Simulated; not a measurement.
## The vacancy V_O (site 1) in HfO2 (P2_1/c) at charge 0

Wanted: the geometry of V_O (site 1) at charge 0 in HfO2 (P2_1/c), and the states that it brings. We take a cell of 48 host atoms with 1 O taken out.

Method: plane-wave PAW DFT, r2SCAN; relaxation and single points of a defect supercell.

## (1) Set-up

The cell holds 47 atoms: 16 Hf and 31 O. Its edges and angles: a = 9.485 Å, b = 8.494 Å, c = 9.485 Å, α = 110.9°, β = 113.8°, γ = 108.0°. It derives from HfO2 (space group P2_1/c). Nearest the centre at fractional (0.618, 0.463, 0.603): Hf15 at 2.14 Å, Hf10 at 2.16 Å, Hf3 at 2.24 Å, Hf8 at 2.25 Å, O43 at 2.53 Å, O24 at 2.57 Å, O17 at 2.65 Å, O20 at 2.65 Å.

The host's dielectric constants go in as inputs: principal values (4.69, 5.07, 5.10) for the electrons alone, principal values (14.94, 18.84, 20.97) with the ions, from a response run on this crystal (DFPT, PBEsol) at that run's own cell.

The cell's shortest repeat is 8.5 Å.

## (2) Relaxation, r2SCAN

Each atom starts 0.05 Å or so off its site in a random direction. Forces are taken at one point at (¼, ¼, ¼).

Contents of q0.relax/input.yaml:

```yaml
crystal:
  lattice:
    - [-5.98994583, 5.18131446, 5.21944673]
    - [4.23950636, -5.18131446, 5.22822711]
    - [5.98994583, 5.18131446, -5.21944673]
  atoms:
    - { symbol: Hf, position: [0.08321707, 0.4922194, 0.86717502] }
    - { symbol: Hf, position: [0.08321707, 0.9922194, 0.36717502] }
    - { symbol: Hf, position: [0.58321707, 0.4922194, 0.36717502] }
    - { symbol: Hf, position: [0.58321707, 0.9922194, 0.86717502] }
    - { symbol: Hf, position: [0.37495562, 0.2577806, 0.84099766] }
    - { symbol: Hf, position: [0.37495562, 0.7577806, 0.34099766] }
    - { symbol: Hf, position: [0.87495562, 0.2577806, 0.34099766] }
    - { symbol: Hf, position: [0.87495562, 0.7577806, 0.84099766] }
    - { symbol: Hf, position: [0.41678293, 0.0077806, 0.13282498] }
    - { symbol: Hf, position: [0.41678293, 0.5077806, 0.63282498] }
    - { symbol: Hf, position: [0.91678293, 0.0077806, 0.63282498] }
    - { symbol: Hf, position: [0.91678293, 0.5077806, 0.13282498] }
    - { symbol: Hf, position: [0.12504438, 0.2422194, 0.15900234] }
    - { symbol: Hf, position: [0.12504438, 0.7422194, 0.65900234] }
    - { symbol: Hf, position: [0.62504438, 0.2422194, 0.65900234] }
    - { symbol: Hf, position: [0.62504438, 0.7422194, 0.15900234] }
    - { symbol: O, position: [0.36039679, 0.2132095, 0.5951843] }
    - { symbol: O, position: [0.36039679, 0.7132095, 0.0951843] }
    - { symbol: O, position: [0.86039679, 0.2132095, 0.0951843] }
    - { symbol: O, position: [0.86039679, 0.7132095, 0.5951843] }
    - { symbol: O, position: [0.3819748, 0.0367905, 0.89718728] }
    - { symbol: O, position: [0.3819748, 0.5367905, 0.39718728] }
    - { symbol: O, position: [0.8819748, 0.0367905, 0.39718728] }
    - { symbol: O, position: [0.8819748, 0.5367905, 0.89718728] }
    - { symbol: O, position: [0.13960321, 0.2867905, 0.4048157] }
    - { symbol: O, position: [0.13960321, 0.7867905, 0.9048157] }
    - { symbol: O, position: [0.63960321, 0.2867905, 0.9048157] }
    - { symbol: O, position: [0.63960321, 0.7867905, 0.4048157] }
    - { symbol: O, position: [0.1180252, 0.4632095, 0.10281272] }
    - { symbol: O, position: [0.1180252, 0.9632095, 0.60281272] }
    - { symbol: O, position: [0.6180252, 0.4632095, 0.60281272] }
    - { symbol: O, position: [0.6180252, 0.9632095, 0.10281272] }
    - { symbol: O, position: [0.33886933, 0.20710291, 0.20170908] }
    - { symbol: O, position: [0.33886933, 0.70710291, 0.70170908] }
    - { symbol: O, position: [0.83886933, 0.20710291, 0.70170908] }
    - { symbol: O, position: [0.83886933, 0.70710291, 0.20170908] }
    - { symbol: O, position: [0.49460617, 0.04289709, 0.38176642] }
    - { symbol: O, position: [0.49460617, 0.54289709, 0.88176642] }
    - { symbol: O, position: [0.99460617, 0.04289709, 0.88176642] }
    - { symbol: O, position: [0.99460617, 0.54289709, 0.38176642] }
    - { symbol: O, position: [0.16113067, 0.29289709, 0.79829092] }
    - { symbol: O, position: [0.16113067, 0.79289709, 0.29829092] }
    - { symbol: O, position: [0.66113067, 0.29289709, 0.29829092] }
    - { symbol: O, position: [0.66113067, 0.79289709, 0.79829092] }
    - { symbol: O, position: [0.00539383, 0.45710291, 0.61823358] }
    - { symbol: O, position: [0.00539383, 0.95710291, 0.11823358] }
    - { symbol: O, position: [0.50539383, 0.45710291, 0.11823358] }
    - { symbol: O, position: [0.50539383, 0.95710291, 0.61823358] }
  supercell: [1, 1, 1]
  defects: [{ vacancy: 30 }]
basis:
  ecutwfc: 500
  xc_grid: 2
hamiltonian:
  xc: r2scan
  pseudopotentials: { kind: paw, paw: { folder: soft_1 } }
kpoints:
  mp_grid: { grid: [1, 1, 1], shift: [0.25, 0.25, 0.25] }
scf:
  occupations: { method: fixed }
  max_iter: 80
output:
  forces: true
  charged_corrections:
    epsilon: [[5.04, 0.0, 0.14], [0.0, 5.07, 0.0], [0.14, 0.0, 4.75]]
    static_epsilon: [[20.65, 0.0, 1.35], [0.0, 18.84, 0.0], [1.35, 0.0, 15.26]]
relax:
  f_tol: 0.02
  max_steps: 80
  random_displacement: { amplitude: 0.05, seed: 6014 }
checkpoint:
  write: "../q0.relax.run"
  compress: false
  write_wavefunctions: true
  write_every: 100000
```

On the command line:

```bash
> dft run input.yaml --threads 4 --pin off --max-ram 15073MiB --backend cpu --events-out ev --progress --plain --runs-dir out
```

Numbers of over 12 decimals in the logs are rounded to 6 here.

Output:

```text
[... repeated set-up lines and file paths are left out, and long positions are rounded to six places ...]
Engine: dft, aarch64-unknown-linux-gnu
Pseudopotentials: kind: paw
Pseudopotential: Hf, paw, valence charge 26, recommended cutoff 500 eV (meta_gga), soft_1/Hf.paw
Pseudopotential: O, paw, valence charge 6, recommended cutoff 500 eV (meta_gga), soft_1/O.paw
Functional definition: r2SCAN
  parameter k0 = 0.174
  parameter k1 = 0.065
  parameter a1 = 4.9479
  exchange = r2scan_x(k0 = k0, k1 = k1, a1 = a1)
  correlation = r2scan_c
Crystal: 47 atoms, lattice volume = 553.827 Å³
Basis set: ecut = 500 eV, 14069 PW (Γ), exchange–correlation on 144×128×144 points (8 copies of the dense FFT grid, shifted against one another)
Bands: 362, of which v1, the nominal top of the filled ones, is band 301 counted from 1 (300 counted from 0)
Symmetry: 1 space group operations
k-points: 1
Non-local potential: Hf, projectors of the file, l = 0: 3, l = 1: 2, l = 2: 2, l = 3: 3
Non-local potential: O, projectors of the file, l = 0: 2, l = 1: 2, l = 2: 1
PAW form: soft (Blöchl's): semilocal exchange-correlation on the pseudo side does not see the compensation charge
PAW frozen core: Hf, regenerated for the run's functional (the file was generated under x = pbe(κ = 0.804, μ = 0.219515), c = pbe(β = 0.066725))
PAW frozen core: O, regenerated for the run's functional (the file was generated under x = pbe(κ = 0.804, μ = 0.219515), c = pbe(β = 0.066725))
PAW one-centre angular grid: Hf, 974 points (default); XC on 224 Gauss nodes
PAW one-centre angular grid: O, 302 points (default); XC on 160 Gauss nodes
Initial density: superposition of atomic densities (chi_scale 0.1, normalization cell, long waves kept (reshape's long-wave potential 0.23 eV rms))
Initial wavefunctions: pseudopotential atomic-orbital guess
Functional: x = r2scan, c = r2scan; τ floored in thin density (d = 2e-4 eV/Å³)
SCF iter   1: F=—  HF=-269466.397176 eV  |F-HF|=—  |Δ(HF+E_count)|=         —  Δρ=8.91e-2  dr2=3.81e1  dr2_τ=2.42e0  ethr=3.10e-3  ⟨swp⟩=5.0  Hψ=978  notcnv=0  defer=57
preconditioner: auto → Resta (q_TF=auto, 2.766 Å⁻¹)  ε∞=4.6  [insulator: Δε(μ)=2.031 eV  Ē_g=19.991 eV  n_scr=202 (ndim 8)  ℏωp=37.7 eV  f_vac=0.007  ε∞_Penn≈4.6]
SCF iter   2: F=—  HF=-269461.821352 eV  |F-HF|=—  |Δ(HF+E_count)|=    4.58e0  Δρ=4.42e-2  dr2=1.00e1  dr2_τ=6.87e-1  ethr=3.10e-3  ⟨swp⟩=3.0  Hψ=709  notcnv=0  defer=59
SCF iter   3: F=—  HF=-269461.264827 eV  |F-HF|=—  |Δ(HF+E_count)|=   5.57e-1  Δρ=2.31e-2  dr2=2.70e0  dr2_τ=2.58e-1  ethr=1.66e-3  ⟨swp⟩=2.0  Hψ=618  notcnv=0  defer=57
SCF iter   4: F=—  HF=-269460.763557 eV  |F-HF|=—  |Δ(HF+E_count)|=   5.01e-1  Δρ=7.77e-3  dr2=2.49e-1  dr2_τ=2.01e-2  ethr=4.49e-4  ⟨swp⟩=3.0  Hψ=612  notcnv=0  defer=59
SCF iter   5: F=—  HF=-269460.853203 eV  |F-HF|=—  |Δ(HF+E_count)|=   8.96e-2  Δρ=3.65e-3  dr2=7.35e-2  dr2_τ=1.01e-2  ethr=4.14e-5  ⟨swp⟩=2.0  Hψ=644  notcnv=0  defer=59
SCF iter   6: F=—  HF=-269460.826871 eV  |F-HF|=—  |Δ(HF+E_count)|=   2.63e-2  Δρ=7.44e-4  dr2=3.35e-3  dr2_τ=3.77e-4  ethr=1.22e-5  ⟨swp⟩=2.0  Hψ=604  notcnv=0  defer=59
SCF iter   7: F=—  HF=-269460.829918 eV  |F-HF|=—  |Δ(HF+E_count)|=   3.05e-3  Δρ=3.45e-4  dr2=7.09e-4  dr2_τ=7.38e-5  ethr=5.56e-7  ⟨swp⟩=2.0  Hψ=665  notcnv=0  defer=59
SCF iter   8: F=—  HF=-269460.830194 eV  |F-HF|=—  |Δ(HF+E_count)|=   2.76e-4  Δρ=2.39e-4  dr2=2.48e-4  dr2_τ=3.37e-5  ethr=1.18e-7  ⟨swp⟩=2.0  Hψ=607  notcnv=0  defer=59
SCF iter   9: F=—  HF=-269460.829925 eV  |F-HF|=—  |Δ(HF+E_count)|=   2.69e-4  Δρ=6.79e-5  dr2=2.35e-5  dr2_τ=2.09e-6  ethr=4.12e-8  ⟨swp⟩=3.0  Hψ=618  notcnv=0  defer=59
SCF iter  10: F=-269460.829930 eV  HF=-269460.829933 eV  |F-HF|=2.67e-6  |Δ(HF+E_count)|=   7.36e-6  Δρ=3.48e-5  dr2=5.85e-6  dr2_τ=7.90e-7  ethr=1.66e-9  ⟨swp⟩=5.0  Hψ=1272  notcnv=0
SCF 1 converged in 10 iterations: F = -269460.829930 eV  dr2 = 5.85e-6
  greatest PAW one-centre occupation: 0.999 electrons in one spin orbital (limit 2), on the Hf atom at site 0 (counted from 0), in its partial waves of l = 3
relax step   1: F+E_penalty+E_count = -269460.82993006 eV  Δ(F+E_penalty+E_count) = +0.000e0 eV  max|allowed force component| = 1.949e0 eV/Å  Δτ_max = 0.0000 Å  (10 SCF iters, dr2 threshold 1.00e-5 eV, accepted)
[... the SCF cycles and remarks between the steps are left out from here to the last step ...]
relax step   2: F+E_penalty+E_count = -269461.45967835 eV  Δ(F+E_penalty+E_count) = -6.297e-1 eV  max|allowed force component| = 8.846e-1 eV/Å  Δτ_max = 0.1034 Å  (7 SCF iters, dr2 threshold 1.00e-4 eV, accepted)
relax step   3: F+E_penalty+E_count = -269461.83970042 eV  Δ(F+E_penalty+E_count) = -3.800e-1 eV  max|allowed force component| = 3.476e-1 eV/Å  Δτ_max = 0.0681 Å  (6 SCF iters, dr2 threshold 4.89e-5 eV, accepted)
relax step   4: F+E_penalty+E_count = -269461.85391867 eV  Δ(F+E_penalty+E_count) = -1.422e-2 eV  max|allowed force component| = 9.815e-2 eV/Å  Δτ_max = 0.0294 Å  (6 SCF iters, dr2 threshold 1.87e-5 eV, accepted)
relax step   5: F+E_penalty+E_count = -269461.85734737 eV  Δ(F+E_penalty+E_count) = -3.429e-3 eV  max|allowed force component| = 1.334e-2 eV/Å  Δτ_max = 0.0101 Å  (6 SCF iters, dr2 threshold 7.68e-7 eV, accepted)
iter 1 solved again at ethr=6.79e-11 eV; its pass at ethr=3.10e-3 eV (dr2=4.09e-7 eV) is discarded
SCF iter   1: F=—  HF=-269461.857347 eV  |F-HF|=—  |Δ(HF+E_count)|=         —  Δρ=9.94e-6  dr2=4.09e-7  dr2_τ=2.35e-8  ethr=6.79e-11  ⟨swp⟩=2.0  Hψ=949  notcnv=0  defer=57
SCF iter   2: F=—  HF=-269461.857347 eV  |F-HF|=—  |Δ(HF+E_count)|=   7.54e-8  Δρ=6.38e-6  dr2=1.80e-7  dr2_τ=6.82e-9  ethr=6.79e-11  ⟨swp⟩=2.0  Hψ=415  notcnv=0  defer=57
SCF iter   3: F=-269461.857347 eV  HF=-269461.857347 eV  |F-HF|=2.68e-8  |Δ(HF+E_count)|=   5.65e-8  Δρ=2.28e-6  dr2=2.62e-8  dr2_τ=3.96e-9  ethr=1.66e-11  ⟨swp⟩=5.0  Hψ=1270  notcnv=0
SCF 6 converged in 3 iterations: F = -269461.857347 eV  dr2 = 2.62e-8
relax step   6: F+E_penalty+E_count = -269461.85734743 eV  Δ(F+E_penalty+E_count) = -5.949e-8 eV  max|allowed force component| = 1.363e-2 eV/Å  Δτ_max = 0.0000 Å  (3 SCF iters, accepted)
NSCF: frozen V_eff on 1 k-points
the band table was solved once a step of the walk had ended and its energy, with any forces and stress, was formed, with the checks that follow a solve (1392 applications of the Hamiltonian). They found nothing against the state; [...]
iter 1 solved again at ethr=4.29e-12 eV; its pass at ethr=3.10e-3 eV (dr2=2.58e-8 eV) is discarded
SCF iter   1: F=—  HF=-269461.857347 eV  |F-HF|=—  |Δ(HF+E_count)|=         —  Δρ=2.28e-6  dr2=2.62e-8  dr2_τ=3.97e-9  ethr=4.29e-12  ⟨swp⟩=2.0  Hψ=1308  notcnv=0
SCF iter   2: F=-269461.857347 eV  HF=-269461.857347 eV  |F-HF|=1.11e-9  |Δ(HF+E_count)|=   7.04e-9  Δρ=8.88e-7  dr2=6.14e-9  dr2_τ=6.32e-10  ethr=4.29e-12  ⟨swp⟩=4.0  Hψ=1164  notcnv=0
SCF 7 converged in 2 iterations: F = -269461.857347 eV  dr2 = 6.14e-9
NSCF: frozen V_eff on 1 k-points
the band table was solved once a step of the walk had ended and its energy, with any forces and stress, was formed, with the checks that follow a solve (995 applications of the Hamiltonian). They found nothing against the state; [...]
SCF converged after 2 iterations
Free energy (F): -269461.857347 eV
Harris-Foulkes:  -269461.857347 eV  (|F-HF|=1.11e-9)
Internal energy: -269461.857347 eV  (E = F + TS)
E sigma→0 (E₀):  -269461.857347 eV
Fermi energy:    14.965625 eV
--- Per-component energies (eV) ---
  E_band       = -1232.511798
  E_kinetic    = 11756.187535
  E_local      = -118642.201786  (includes V_loc(G=0)·N_el)
  E_nonlocal   = 2581.139871
  E_hartree    = 56400.481200
  E_xc         = -6241.945241
  E_vxc        = -7667.143161  (∫ρ·V_xc dr)
  E_paw        = -128684.221257  (= ΣΔE_a)
  E_vpaw       = -2485.129235  (= ΣTr[D̂ρ^β])
  E_aug_tail   = 0.009800  (compensation charges beyond the density's cutoff)
  E_vtau       = 423.660900  (kinetic-family band-sum trace: ∫τ·v_τ [+ j·A + Jᵃ·Aᵃ] dr)
  E_ewald      = -86635.462161
  E_core_change = 4.154691  (= ΣΔE_core)
  E_smearing   = -0.000000  (= −TS)
  E_closure    = -0.000000  (closes the sum)
  Σ components = -269461.857347   (vs F -269461.857347, Δ=0.00e0)
--- Forces (eV/Å), atoms counted from 1 ---
  atom   1  Hf    -0.00319283     0.00128965     0.00356558
  atom   2  Hf     0.00824956     0.00650276    -0.00535440
  atom   3  Hf    -0.00786775    -0.01360914     0.00525463
  [... 4 atoms left out ...]
  atom   8  Hf     0.00174257     0.00335038     0.00388685
  [... 1 atom left out ...]
  atom  10  Hf     0.01104086     0.00392084    -0.00743639
  [... 4 atoms left out ...]
  atom  15  Hf     0.00520023    -0.00510467     0.00454831
  [... 1 atom left out ...]
  atom  17  O     -0.00185348    -0.00805036     0.01249786
  [... 2 atoms left out ...]
  atom  20  O     -0.00210064    -0.00088413    -0.00215737
  [... 1 atom left out ...]
  atom  22  O     -0.00635403     0.00948334    -0.00727347
  [... 1 atom left out ...]
  atom  24  O     -0.00829036    -0.00716538     0.00682148
  [... 11 atoms left out ...]
  atom  36  O      0.00767732     0.00494931     0.00409864
  [... 6 atoms left out ...]
  atom  43  O     -0.00831821    -0.00001853    -0.00275794
  [... 4 atoms left out ...]
  max |Σ_I F_I| component: 1.31e-3 eV/Å
--- Band table (eV) ---
  k-point 0: bands = ["-49.5592", "-49.5512", "-49.5492", "-49.5442", [... 354 left out ...] "21.5119", "21.6132", "21.6963", "21.7842"]
--- Relaxed structure (6 steps of the walk, 6 accepted, 0 SCFs on fresh bases) ---
  F+E_penalty+E_count = -269461.85734743 eV   max|allowed force component| = 1.363e-2 eV/Å
  atoms:
    - { symbol: Hf, position: [0.083692, 0.491719, 0.867633] }
    - { symbol: Hf, position: [0.083383, 0.992708, 0.368108] }
    - { symbol: Hf, position: [0.583183, 0.492199, 0.367756] }
    [... 4 atoms left out ...]
    - { symbol: Hf, position: [0.873513, 0.756661, 0.841852] }
    [... 1 atom left out ...]
    - { symbol: Hf, position: [0.418622, 0.506463, 0.633821] }
    [... 4 atoms left out ...]
    - { symbol: Hf, position: [0.625825, 0.244563, 0.661479] }
    [... 1 atom left out ...]
    - { symbol: O, position: [0.363796, 0.216136, 0.595536] }
    [... 2 atoms left out ...]
    - { symbol: O, position: [0.856881, 0.708716, 0.596786] }
    [... 1 atom left out ...]
    - { symbol: O, position: [0.383727, 0.537185, 0.400058] }
    [... 1 atom left out ...]
    - { symbol: O, position: [0.876630, 0.533565, 0.890857] }
    [... 11 atoms left out ...]
    - { symbol: O, position: [0.496091, 0.044530, 0.384163] }
    [... 6 atoms left out ...]
    - { symbol: O, position: [0.661087, 0.791544, 0.796850] }
    [... 4 atoms left out ...]
```

Elapsed: 2 min, on 4 threads of Arm Neoverse V2, shared host; peak memory 1.9 GiB.

Relaxation path:

| step | energy less that of the first step (eV) | largest force component (eV/Å) |
| --- | --- | --- |
| 1 | 0.0000 | 1.9493 |
| 2 | -0.6297 | 0.8846 |
| 3 | -1.0098 | 0.3476 |
| 4 | -1.0240 | 0.0982 |
| 5 | -1.0274 | 0.0133 |
| 6 | -1.0274 | 0.0136 |

The atoms that moved most (Å, from the sites as typed, ahead of the random displacement, the mean shift of all atoms taken out):

| atom | dx | dy | dz | length |
| --- | --- | --- | --- | --- |
| O24 | -0.025 | -0.050 | -0.008 | 0.057 |
| O20 | 0.006 | 0.007 | -0.046 | 0.047 |
| O17 | -0.011 | -0.002 | 0.035 | 0.037 |
| Hf10 | -0.016 | 0.015 | 0.001 | 0.022 |
| O43 | -0.020 | -0.007 | 0.004 | 0.021 |
| O45 | 0.013 | -0.009 | -0.011 | 0.019 |
| O42 | 0.014 | 0.012 | -0.004 | 0.019 |
| O41 | -0.009 | -0.013 | 0.007 | 0.018 |

The largest force component ends at 0.0136 eV/Å, within the tolerance of 0.02 eV/Å. The energy fell by 1.03 eV, counted from the randomly displaced start.

Neighbours of the ideal centre at the end:

| atom | distance (Å) |
| --- | --- |
| Hf15 | 2.134 |
| Hf10 | 2.145 |
| Hf3 | 2.234 |
| Hf8 | 2.241 |
| O43 | 2.522 |
| O24 | 2.522 |
| O20 | 2.598 |
| O17 | 2.618 |

[end of part 1 of 2]

[Logs are printed without paths, hosts, clocks, repeated set-up lines and the standing remarks that a program may print on its own settings, such as how far it seeks lower states.]

[Hosts, paths, dates, database ids (printed as entryN), source tags and the programs' standing remarks are cut or masked in the printed files.]

[A defect's name tells the site on which it was built; relaxed atoms can leave that site.]

[For some hosts the program warned that the k-mesh of the response run may be too coarse for force constants and the static dielectric constant; such warnings are not shown here.]
